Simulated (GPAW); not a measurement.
## Cost against accuracy in the optics of ZnSe (Stilleite)

Settings are changed, step by step, from a base run on ZnSe (Stilleite).

Main program and level: GPAW 26.7.0; DFT, PBE, plane-wave PAW (GPAW data sets), scalar-relativistic, RPA, optical limit.

**1. The starting structure**

The structure is cubic, space group F-43m (No. 216). Conventional cell: a = 5.668 Å, b = 5.668 Å, c = 5.668 Å, α = 90.00°, β = 90.00°, γ = 90.00°. Nearest to Se lie 4 Zn at 2.45 Å. Zn has 4 Se at 2.45 Å nearest. Farther neighbours and most contacts between anions are not listed.

Structure file:

```cif
data_structure
_symmetry_space_group_name_H-M 'P 1'
_symmetry_Int_Tables_number 1
_cell_length_a 4.0076
_cell_length_b 4.0076
_cell_length_c 4.0076
_cell_angle_alpha 60.000
_cell_angle_beta 60.000
_cell_angle_gamma 60.000
_cell_volume 45.51
loop_
_atom_site_label
_atom_site_type_symbol
_atom_site_fract_x
_atom_site_fract_y
_atom_site_fract_z
_atom_site_occupancy
Se1 Se 0.75000 0.75000 0.75000 1
Zn2 Zn 0.00000 0.00000 0.00000 1
```

**2. Bands for the response**

At the fixed density, many empty bands are solved on the mesh of the response, since the spectrum sums over them.

This step: DFT, PBE, plane-wave PAW (GPAW data sets), scalar-relativistic, bands at fixed density (GPAW 26.7.0).

nscf.py reads:

```python
from ase.dft.bandgap import bandgap
from gpaw import GPAW, FermiDirac

calc = GPAW('gs.gpw').fixed_density(kpts={'size': (13, 13, 13), 'gamma': True}, nbands=42, convergence={'bands': 36},
                                    occupations=FermiDirac(0.001), txt='nscf.txt')
print('gap (eV)', bandgap(calc, output=None)[0])
print('direct gap (eV)', bandgap(calc, direct=True, output=None)[0])
print('top band over the Fermi level (eV)', min(calc.get_eigenvalues(kpt=k)[35] for k in range(len(calc.get_ibz_k_points()))) - calc.get_fermi_level())
calc.write('full.gpw', mode='all')
```

Launch:

```bash
OMP_NUM_THREADS=1 python nscf.py
```

Numbers of over 12 decimals in the logs are rounded to 6 here.

Output:

```text
Diagonalizing LCAO Hamiltonian
Converting LCAO to pw mode
convergence criteria:
- Maximum integral of absolute [eigenst]ate change: 4e-08 eV^2 / valence electron
maximum number of iterations: 150

SCF iterations
|iter     |      energy | eigst |  dens |
|iter:   1||             | +3.79 |       |
|iter:   2||             | +2.69 |       |
|iter:   3||             | +2.02 |       |
[...]
|iter:  25||             | -6.91 |       |
|iter:  26||             | -7.19 |       |
|iter:  27||             | -7.47c|       |
SCF steps: 27
  __  _  _
 | _ |_)|_||  |
 |__||  | ||/\| - 26.7.0

Versions:
  Python: 3.12.14
  ASE:    3.29.0
  Numpy:  2.5.5
  Scipy:  1.18.1
  Libxc:  7.0.0

Input parameters:
  mode=PW(ecut=550.0),
  convergence={'bands': 36},
  gpts=array([24, 24, 24]),
  kpts=MonkhorstPack(size=(13, 13, 13), gamma=True),
  maxiter=150,
  nbands=42,
  occupations=Occupations(name='fermi-dirac', width=0.001, fixmagmom=False),
  parallel={},
  xc=XC(name='PBE')

--- standard output ---
gap (eV) 1.297815
direct gap (eV) 1.297815
top band over the Fermi level (eV) 33.928757
```

It took 3.9 min on 1 thread of Arm Neoverse V1, shared host; peak memory 0.25 GiB.

Numbers from this step:

- gap on the k-mesh: 1.298 eV
- direct gap on the mesh: 1.298 eV

**3. Dielectric function, RPA**

Local fields let the induced charge screen the field inside the cell, which as a rule lowers ε, most along directions where the density is uneven.

This step: DFT, PBE, plane-wave PAW (GPAW data sets), scalar-relativistic, RPA, optical limit (GPAW 26.7.0).

df.py reads:

```python
from gpaw.response.df import DielectricFunction

df = DielectricFunction('full.gpw', frequencies={'type': 'nonlinear', 'domega0': 0.03, 'omega2': 8},
                        ecut=70,
                        eta=0.12,
                        nbands=36,
                        txt='df.txt')
for direction in ['x']:
    df.get_dielectric_function(xc='RPA', direction=direction, filename=f'df_{direction}.csv')
```

Launch:

```bash
OMP_NUM_THREADS=1 python df.py
```

Output:

```text
Using integrator: PointIntegrator
NonLinearFrequencyDescriptor(from 0.000 to 53.489 eV, 474 points)
Nonperiodic BCs:  [False False False]
Using integrator: PointIntegrator
NonLinearFrequencyDescriptor(from 0.000 to 53.489 eV, 474 points)
Nonperiodic BCs:  [False False False]

Calculating chi0 body with:
    Ground state adapter containing:
    Number of spins: 1
    Number of kpoints: 2197
    Number of irreducible kpoints: 84
    Number of completely occupied states: 9
    Number of partially occupied states: 9

    Linear response parametrization:
    q_c: [0.0, 0.0, 0.0]
[...]
Calculating chi0 optical extensions with:
    Ground state adapter containing:
    Number of spins: 1
    Number of kpoints: 2197
    Number of irreducible kpoints: 84
    Number of completely occupied states: 9
    Number of partially occupied states: 9

    Linear response parametrization:
    Number of frequency points: 474
    Planewave cutoff: 70.0
    Number of bands: 36
    Number of planewaves: 59
    Broadening (eta): 0.12
Integrating chi0 head and wings.

Symmetries of q_c:
    Direct symmetries (Uq -> q): 24
    Indirect symmetries (TUq -> q): 24
In total 48 allowed symmetries.

84 groups of equivalent kpoints. 96.176604% reduction.

Integral kind: spectral function wings
```

The job ended after 17 s (1 thread; peak memory 0.3 GiB).

Read-outs, printed or worked out from the files:

| Property | Result |
| --- | --- |
| electronic dielectric constant ε∞, mean over x, y and z (by symmetry where fewer were run) | 6.822 |

The Im ε, E ∥ x has structure finer than the step of the table below, so its rows give means over 0.5 eV, whole bins alone (the curve runs from 0 to 14.0 eV). Peaks (eV: height): 3.89: 7.13, 5.37: 13.6, 5.82: 12.0, 7.10: 6.78.

Sum at mesh points, not converged in k; values under the direct gap are tails of Lorentzian lines. The Im ε, E ∥ x by photon energy; means over each step:

photon energy (eV), Im ε, E ∥ x and a bar:
```
      0.5        0.1 
      1.0        0.3 #
      1.5        0.7 ##
      2.0        1.5 ####
      2.5        1.8 #####
      3.0        3.2 ########
      3.5        5.4 ##############
      4.0        6.5 #################
      4.5        5.7 ###############
      5.0        6.7 #################
      5.5       11.4 ##############################
      6.0        8.7 #######################
      6.5        4.7 ############
      7.0        6.3 ################
      7.5        5.4 ##############
      8.0        4.6 ############
      8.5        3.5 #########
      9.0        3.1 ########
      9.5        2.2 ######
     10.0        2.1 #####
     10.5        2.0 #####
     11.0        1.7 ####
     11.5        1.4 ###
     12.0        1.4 ###
     12.5        1.2 ###
     13.0        1.0 ##
     13.5        0.8 ##
```

**4. ALDA kernel with scissors of 2 eV**

The adiabatic LDA kernel adds short-range exchange and correlation to the response; in crystals it binds no excitons.

This step: DFT, PBE, plane-wave PAW (GPAW data sets), scalar-relativistic, linear-response TDDFT with the ALDA kernel, optical limit (GPAW 26.7.0).

df.py, as its differences from that of step 3:

```diff
@@ -6,4 +6,5 @@
                         nbands=36,
+                        eshift=2,
                         txt='df.txt')
 for direction in ['x']:
-    df.get_dielectric_function(xc='RPA', direction=direction, filename=f'df_{direction}.csv')
+    df.get_dielectric_function(xc='ALDA', direction=direction, filename=f'df_{direction}.csv')
```

Launch:

```bash
OMP_NUM_THREADS=1 python df.py
```

Output:

```text
Using integrator: PointIntegrator
NonLinearFrequencyDescriptor(from 0.000 to 53.489 eV, 474 points)
Nonperiodic BCs:  [False False False]
Using integrator: PointIntegrator
NonLinearFrequencyDescriptor(from 0.000 to 53.489 eV, 474 points)
Nonperiodic BCs:  [False False False]

Calculating chi0 body with:
    Ground state adapter containing:
    Number of spins: 1
    Number of kpoints: 2197
    Number of irreducible kpoints: 84
    Number of completely occupied states: 9
    Number of partially occupied states: 9

    Linear response parametrization:
    q_c: [0.0, 0.0, 0.0]
[...]
Calculating chi0 optical extensions with:
    Ground state adapter containing:
    Number of spins: 1
    Number of kpoints: 2197
    Number of irreducible kpoints: 84
    Number of completely occupied states: 9
    Number of partially occupied states: 9

    Linear response parametrization:
    Number of frequency points: 474
    Planewave cutoff: 70.0
    Number of bands: 36
    Number of planewaves: 59
    Broadening (eta): 0.12
Integrating chi0 head and wings.

Symmetries of q_c:
    Direct symmetries (Uq -> q): 24
    Indirect symmetries (TUq -> q): 24
In total 48 allowed symmetries.

84 groups of equivalent kpoints. 96.176604% reduction.

Integral kind: spectral function wings
```

Wall time 19 s (1 thread); peak memory 0.68 GiB.

Read-outs, printed or worked out from the files:

```
electronic dielectric constant ε∞, mean over x, y and z (by symmetry where fewer were run) : 5.370
main peak of Im epsilon, first axis                                                        : 7.348 eV
```

The Im ε has structure finer than the step of the table below, so its rows give means over 0.5 eV, whole bins alone (the curve runs from 0 to 14.0 eV). Peaks (eV: height): base run 3.89: 7.13, 5.37: 13.6, 5.82: 12.0, 7.10: 6.78; ALDA kernel with scissors of 2 eV 5.87: 7.88, 7.32: 14.7, 7.79: 12.3, 9.09: 7.06.

The runs together. The Im ε by photon energy; means over each step:

```
photon energy (eV)  base run  ALDA kernel with scissors of 2 eV
               0.5    0.0580                             0.0119
               1.0     0.302                             0.0250
               1.5     0.700                             0.0413
               2.0      1.55                             0.0647
               2.5      1.82                              0.108
               3.0      3.17                              0.353
               3.5      5.40                              0.765
               4.0      6.45                               1.67
               4.5      5.68                               2.01
               5.0      6.66                               3.53
               5.5      11.4                               6.08
               6.0      8.65                               7.11
               6.5      4.68                               6.29
               7.0      6.29                               7.71
               7.5      5.41                               12.3
               8.0      4.59                               8.58
               8.5      3.51                               4.83
               9.0      3.10                               6.60
               9.5      2.21                               5.55
              10.0      2.07                               4.72
              10.5      2.00                               3.57
              11.0      1.67                               3.12
              11.5      1.36                               2.24
              12.0      1.37                               2.17
              12.5      1.16                               2.03
              13.0     0.988                               1.65
              13.5     0.834                               1.37
```

ε∞ goes from 6.82 to 5.37, at about the same cost with the bands' step included (this step alone took 19 s, against 17 s). Kernel and scissors change together here, so their effects are mixed.

**5. Results**

| Property | Result |
| --- | --- |
| electronic dielectric constant ε∞, mean over x, y and z (by symmetry where fewer were run) (RPA) | 6.82 |

**Reading.** ε∞ moves in “ALDA kernel with scissors of 2 eV” (-21 %). On the mesh the gap is 1.30 eV and the least direct gap 1.30 eV. In the base spectrum excitons and phonon-assisted transitions are missing; PBE gaps are as a rule too small, which pulls the onset down and ε∞ up. In this version of GPAW the matrix elements of the optical limit are incomplete, which can lower ε − 1 by up to a tenth where first-row anions or d states rule, and shift it by more in d metals. In the base run the sum runs over mesh points 0.15 Å⁻¹ apart with no interpolation, so peaks are partly noise of the mesh; over so small a direct gap single mesh points weigh heavily, so ε∞, n and their changes from run to run can be far off.

[Machine, clock and banner lines and Python warnings are left out of the logs.]

[Logs are printed without paths, hosts, clocks, repeated set-up lines and the standing remarks that a program may print on its own settings, such as how far it seeks lower states.]

[Hosts, paths, dates, database ids (printed as entryN), source tags and the programs' standing remarks are cut or masked in the printed files.]
